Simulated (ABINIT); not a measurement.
InP (F-43m), treated twice.

The database entry behind the starting cell differs from later determinations by our own check (0.1 to 0.3 % short, probably kX units), so it need not match the best structure at ambient conditions.

The structure is cubic, space group F-43m (No. 216). The conventional cell has a = 5.861 Å, b = 5.861 Å, c = 5.861 Å, α = 90.00°, β = 90.00°, γ = 90.00°. Nearest to In lie 4 P at 2.54 Å. Nearest to P lie 4 In at 2.54 Å. Farther neighbours are not listed.

```xyz
2
Lattice="0.0000 2.9305 2.9305 2.9305 0.0000 2.9305 2.9305 2.9305 0.0000" Properties=species:S:1:pos:R:3 pbc="T T T"
In    0.0000    0.0000    0.0000
P     1.4652    1.4652    1.4653
```

The cell and positions come from the Crystallography Open Database and are kept as given unless a step says otherwise.

The first (ABINIT, G0W0 on PBE, norm-conserving files, 4×4×4 mesh, 94 bands, screening to 136.1 eV, Godby-Needs plasmon pole) moved the gap on the mesh from 0.71 eV to 1.37 eV.

Q: What gap does the second give (ABINIT, self-consistent COHSEX on PBE, norm-conserving files, 4×4×4 mesh, 94 bands, screening to 136.1 eV, static, carried to self-consistency)?

1.92 eV, that is +0.55 eV from the first. The static self-energy lacks the factor Z, and iterating it weakens the screening, so it overshoots.

The 4×4×4 mesh is coarse for this cell, which bears on the long-range parts of exchange and screening.

In the updated screening the q = 0 part is built from Kohn-Sham bands under a rigid shift, the other q from the quasiparticle levels.

Wall times in the study that this comes from, which may hold more runs than are used here (ABINIT, PBE, InP, 2 atoms, cutoff 33 Ha), all on 8 MPI ranks of Intel Xeon Platinum 8581C at 2.30GHz (Emerald Rapids), shared host:

| run | k-mesh | bands | screening cutoff | frequencies | runs | wall time |
| --- | --- | --- | --- | --- | --- | --- |
| SCF | 6×6×6 | – | – | – | 1 | 5.6 s |
| states at fixed density | 4×4×4 | 102 | – | – | 1 | 15 s |
| screening | 4×4×4 | 94 | 5 Ha | plasmon pole | 1 | 8.9 s |
| G0W0 self-energy | 4×4×4 | 94 | 5 Ha | plasmon pole | 1 | 2.8 s |
| self-consistent COHSEX self-energy, one cycle | 4×4×4 | 94 | 5 Ha | – | 7 | 24 to 27 s each |
| screening, one cycle | 4×4×4 | 94 | 5 Ha | – | 12 | 2.7 to 8.2 s each |

Each time is that of one step. Some steps read the files of earlier runs, which need not all be listed here.

[Paths, hosts, dates, memory and timing lines, banners, echoed tables and standing remarks are left out of the program output.]

[Logs are printed without paths, hosts, clocks, repeated set-up lines and the standing remarks that a program may print on its own settings, such as how far it seeks lower states.]

[Runs of the session that timed out or met a known fault of the program may be left out.]

[Hosts, paths, dates, database ids (printed as entryN), source tags and the programs' standing remarks are cut or masked in the printed files.]

[G0W0 gaps are taken among the corrected bands and points alone; a level outside them can change the order at an edge.]

[Where the unnamed code stands beside ABINIT at settings called matched, ABINIT's density can come from a denser mesh and the files from another edition; pairs whose starting gaps differed by over 0.03 eV were left out, so agreement reads better than it is.]
